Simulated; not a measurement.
In doubt: masses and optical values from hybrid runs of this build are listed as unsure, which bears on the screening that GW takes from such a start.

Rows from a G0W0 calculation on SrZrS3 (Pnma) (G0W0 on HSE06, plane waves, PAW; 2×2×2 mesh, 1059 empty bands, screening to 100 eV), in eV. Spin-orbit coupling is left out.

| row | k | band | start | Σx | Σc at the solution | Vxc |
| --- | --- | --- | --- | --- | --- | --- |
| A | Γ | c1 | 8.636 | -9.308 | -4.332 | -13.877 |
| B | Γ | c3 | 8.805 | -9.166 | -4.519 | -13.920 |
| C | Γ | v1 | 6.640 | -18.228 | 1.915 | -16.242 |
| D | Γ | v2 | 6.595 | -18.285 | 1.990 | -16.217 |
| E | Γ | v3 | 6.586 | -18.324 | 1.990 | -16.261 |
| F | Γ | c2 | 8.643 | -9.570 | -4.266 | -14.076 |

Work out each quasiparticle level and how far it moved.

The quasiparticle equation reads E = start + Σx + Σc(E) − Vxc.

| row | E (eV) | shift (eV) |
| --- | --- | --- |
| A | 8.873 | +0.237 |
| B | 9.039 | +0.234 |
| C | 6.570 | −0.070 |
| D | 6.517 | −0.077 |
| E | 6.512 | −0.074 |
| F | 8.884 | +0.241 |

The gap over the computed points goes from 2.00 eV to 2.30 eV.

Limits: not at the basis limit; no spin-orbit coupling; coarse k mesh.

The run (G0W0, HSE06, SrZrS3, 20 atoms, k-mesh 2×2×2, cutoff 420 eV, 1059 empty bands, screening cutoff 100 eV, contour deformation) took 4.2 min on 1 × NVIDIA H100 80GB HBM3 (shared by up to 6 runs) with 3 threads of AMD EPYC 7R13 (Zen 3), shared host.

[Runs of the session that timed out or met a known fault of the program may be left out.]

[Cells called generated may have been cut or substituted from an entry of the Crystallography Open Database or the Materials Project.]

[Hosts, paths, dates, database ids (printed as entryN), source tags and the programs' standing remarks are cut or masked in the printed files.]
